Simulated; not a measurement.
# Bands by layer and vacuum level of the (311) face of bcc Rb (18-atom slab), part 3 of 3

Aim: the bands that angle-resolved photoemission would see on the (311) face of bcc Rb (18-atom slab), and the vacuum level.

DFT, PBE, plane-wave PAW, default files, scalar-relativistic.

So far. Step 2 (The crystal that the slab is cut from): At the Fermi level the DOS is 0.90 states/eV a cell, and on the broadened curves Rb 5s holds 91 % of the total there. Step 4 (Bands by layer): The largest force component on a free atom is 0.011 eV/Å, so the atoms are at rest for these settings too. At the Fermi level the DOS is 17.85 states/eV a cell, and on the broadened curves Rb 5s holds 90 % of the total there.

The database entry behind the starting cell lists a temperature near 78 K, so it need not match the best structure at ambient conditions.

## (6) Density and potential on the grid

This step: DFT, PBE, plane-wave PAW, default files, scalar-relativistic.

The density, the localisation function and the potential are written on the grid, to look at the bonding.

The input, input.yaml:

```yaml
crystal:
  lattice:
    - [7.9266670171, 0.0, 0.0]
    - [-11.8900005257, 13.1448901669, 0.0]
    - [0.0, 0.0, 28.364754234]
  atoms:
    - { symbol: Rb, position: [0.2809377337, 0.8539584891, 0.753865676] }
    - { symbol: Rb, position: [0.7121605925, 0.4747737282, 0.7279580206] }
    - { symbol: Rb, position: [0.1329104798, 0.0886069864, 0.6996569808] }
    - { symbol: Rb, position: [0.5689647792, 0.712643186, 0.6710160506] }
    - { symbol: Rb, position: [0.0076176081, 0.3384117387, 0.6428068233] }
    - { symbol: Rb, position: [0.4782964284, 0.9855309522, 0.6007753872] }
    - { symbol: Rb, position: [0.9318181817, 0.6212121211, 0.574474957] }
    - { symbol: Rb, position: [0.3863636365, 0.2575757576, 0.544684974] }
    - { symbol: Rb, position: [0.8409090912, 0.8939393941, 0.514894991] }
    - { symbol: Rb, position: [0.2954545452, 0.5303030301, 0.485105009] }
    - { symbol: Rb, position: [0.75, 0.1666666666, 0.455315026] }
    - { symbol: Rb, position: [0.2045454547, 0.8030303031, 0.425525043] }
    - { symbol: Rb, position: [0.658067208, 0.4387114719, 0.3992246128] }
    - { symbol: Rb, position: [0.1287460283, 0.0858306854, 0.3571931767] }
    - { symbol: Rb, position: [0.5673988572, 0.7115992381, 0.3289839494] }
    - { symbol: Rb, position: [0.0034531567, 0.3356354377, 0.3003430192] }
    - { symbol: Rb, position: [0.424203044, 0.9494686959, 0.2720419794] }
    - { symbol: Rb, position: [0.8554259027, 0.570283935, 0.246134324] }
kpoints:
  mp_grid: { grid: [6, 6, 1] }
scf:
  occupations: { method: fermi_dirac, width: 0.05 }
  n_extra_bands: 14
hamiltonian:
  xc: pbe
  pseudopotentials: { kind: paw }
output:
  forces: true
  write_density: true
  write_potential: true
  elf: true
  volumetric_format: npy
```

Started as:

```bash
$ dft run input.yaml --threads 4 --pin off --max-ram 14336MiB --backend cpu --events-out ev --progress --plain --runs-dir out
```

It took 92 s on 4 threads of Arm Neoverse V2, shared host; peak memory 7.1 GiB.

Valence density in the ca plane at fractional y = 0.086, with atoms of Rb within 0.2 Å of it. It is the smooth field of the valence electrons, not physical close to the nuclei.

Values in e/Å³, 11 rows by 16 columns, each cell a mean:
```
0.1 0.0 0.0 0.0 0.0 0.0 0.0 0.0 0.0 0.1 0.0 0.0 0.0 0.0 0.0 0.0
0.0 0.0 0.0 0.0 0.0 0.0 0.0 0.0 0.0 0.0 0.0 0.0 0.0 0.0 0.0 0.0
0.0 0.0 0.1 0.0 0.0 0.0 0.0 0.0 0.0 0.0 0.0 0.0 0.0 0.0 0.0 0.0
0.0 0.0 0.3 0.2 0.0 0.0 0.1 0.1 0.0 0.0 0.0 0.0 0.0 0.0 0.0 0.0
0.0 0.0 0.2 0.1 0.0 0.0 0.1 0.1 0.0 0.0 0.0 0.0 0.0 0.0 0.0 0.0
0.0 0.0 0.1 0.0 0.0 0.0 0.0 0.0 0.0 0.0 0.0 0.0 0.0 0.0 0.0 0.0
0.0 0.0 0.0 0.0 0.0 0.0 0.0 0.0 0.0 0.0 0.0 0.0 0.0 0.0 0.0 0.0
0.1 0.0 0.0 0.0 0.0 0.0 0.0 0.0 0.0 0.1 0.1 0.0 0.0 0.0 0.0 0.0
1.1 0.1 0.0 0.0 0.0 0.0 0.0 0.0 0.2 1.3 0.5 0.0 0.0 0.0 0.0 0.0
1.6 0.1 0.0 0.0 0.0 0.0 0.0 0.0 0.5 1.8 1.0 0.0 0.0 0.0 0.0 0.0
0.9 0.1 0.0 0.0 0.0 0.0 0.0 0.0 0.2 1.2 0.5 0.0 0.0 0.0 0.0 0.0
```
Columns run along c (16.0 Å, from fractional 0.37 to 0.93 of the cell), rows up along a (7.9 Å). Atoms in or near the plane, at fractional coordinates: Rb at (0.70, 0.13).

ELF in the ca plane at fractional y = 0.086, with atoms of Rb within 0.2 Å of it. It is the smooth field of the valence electrons, not physical close to the nuclei.

Values, 11 rows by 16 columns, each cell a mean:
```
0.20 0.09 0.31 0.40 0.43 0.40 0.40 0.30 0.09 0.25 0.13 0.10 0.21 0.09 0.02 0.00
0.15 0.14 0.09 0.13 0.39 0.36 0.15 0.17 0.23 0.15 0.17 0.29 0.24 0.09 0.02 0.00
0.35 0.07 0.20 0.12 0.18 0.15 0.07 0.06 0.21 0.44 0.43 0.36 0.22 0.09 0.03 0.01
0.30 0.11 0.64 0.42 0.09 0.08 0.26 0.19 0.11 0.43 0.43 0.31 0.20 0.10 0.03 0.01
0.31 0.10 0.61 0.39 0.09 0.08 0.25 0.18 0.12 0.43 0.43 0.32 0.20 0.10 0.03 0.01
0.35 0.07 0.15 0.09 0.20 0.16 0.07 0.06 0.22 0.42 0.42 0.36 0.22 0.09 0.02 0.01
0.13 0.15 0.10 0.16 0.41 0.38 0.18 0.20 0.21 0.12 0.14 0.27 0.24 0.09 0.02 0.00
0.27 0.09 0.33 0.42 0.42 0.38 0.40 0.29 0.10 0.33 0.17 0.09 0.21 0.09 0.02 0.00
0.79 0.20 0.29 0.41 0.24 0.20 0.34 0.18 0.41 0.80 0.66 0.07 0.16 0.10 0.02 0.00
0.61 0.32 0.25 0.37 0.18 0.14 0.30 0.14 0.56 0.45 0.76 0.11 0.14 0.10 0.02 0.00
0.78 0.18 0.30 0.41 0.26 0.22 0.36 0.19 0.37 0.81 0.62 0.07 0.16 0.10 0.02 0.00
```
Columns run along c (16.0 Å, from fractional 0.37 to 0.93 of the cell), rows up along a (7.9 Å). Atoms in or near the plane, at fractional coordinates: Rb at (0.70, 0.13).

Electrostatic potential energy in the ca plane at fractional y = 0.086, with atoms of Rb within 0.2 Å of it. With pseudopotentials it is smooth inside the atoms' cores, unlike the true potential.

Values in eV, 11 rows by 16 columns, each cell a mean:
```
 -1   1   2   2   2   2   2   2   1  -2   0   2   2   2   2   2
  2   2   1   2   2   2   2   2   2   2   2   2   2   2   2   2
  2   1  -1   0   2   2   0   1   2   2   2   2   2   2   2   2
  2   0  -6  -4   1   1  -2  -1   2   3   3   2   2   2   2   2
  2   0  -6  -3   1   1  -2  -1   2   3   3   2   2   2   2   2
  2   1  -1   0   2   2   0   1   2   2   2   2   2   2   2   2
  2   2   2   2   2   2   2   2   2   1   2   2   2   2   2   2
 -2   1   2   2   2   2   2   2   0  -3  -1   1   2   2   2   2
-15  -1   2   2   2   2   2   2  -5 -18  -9   1   2   2   2   2
-19  -3   2   2   2   2   2   2  -9 -20 -14   0   2   2   2   2
-14  -1   2   2   2   2   2   2  -4 -16  -8   1   2   2   2   2
```
Columns run along c (16.0 Å, from fractional 0.37 to 0.93 of the cell; values clipped at the 3rd and 97th percentile), rows up along a (7.9 Å). Atoms in or near the plane, at fractional coordinates: Rb at (0.70, 0.13).

## (7) What came out

```yaml
work_function: 2.15 eV
```

In words: The Fermi level of the (311) face of bcc Rb (18-atom slab) lies 2.15 eV below the vacuum. Only the strongest levels a point were stored, too few to count surface states. At 21.2 eV the valence spectrum has its highest listed peak within 10.8 eV at 0.3 eV (Rb 5s). The shell named is the one with most of the intensity, cross sections included, not always the one with most states there. In the main run, from 1486.7 eV towards hard X-rays the Rb 4s share grows by 19 points, as its cross section falls more slowly with photon energy than those of the shells it gains on.

[Logs are printed without paths, hosts, clocks, repeated set-up lines and the standing remarks that a program may print on its own settings, such as how far it seeks lower states.]

[Hosts, paths, dates, database ids (printed as entryN), source tags and the programs' standing remarks are cut or masked in the printed files.]

[Maps of the electrostatic potential energy from the program leave out the sawtooth potential of an applied field or a dipole correction, so their vacuum need not be flat; work functions include it.]
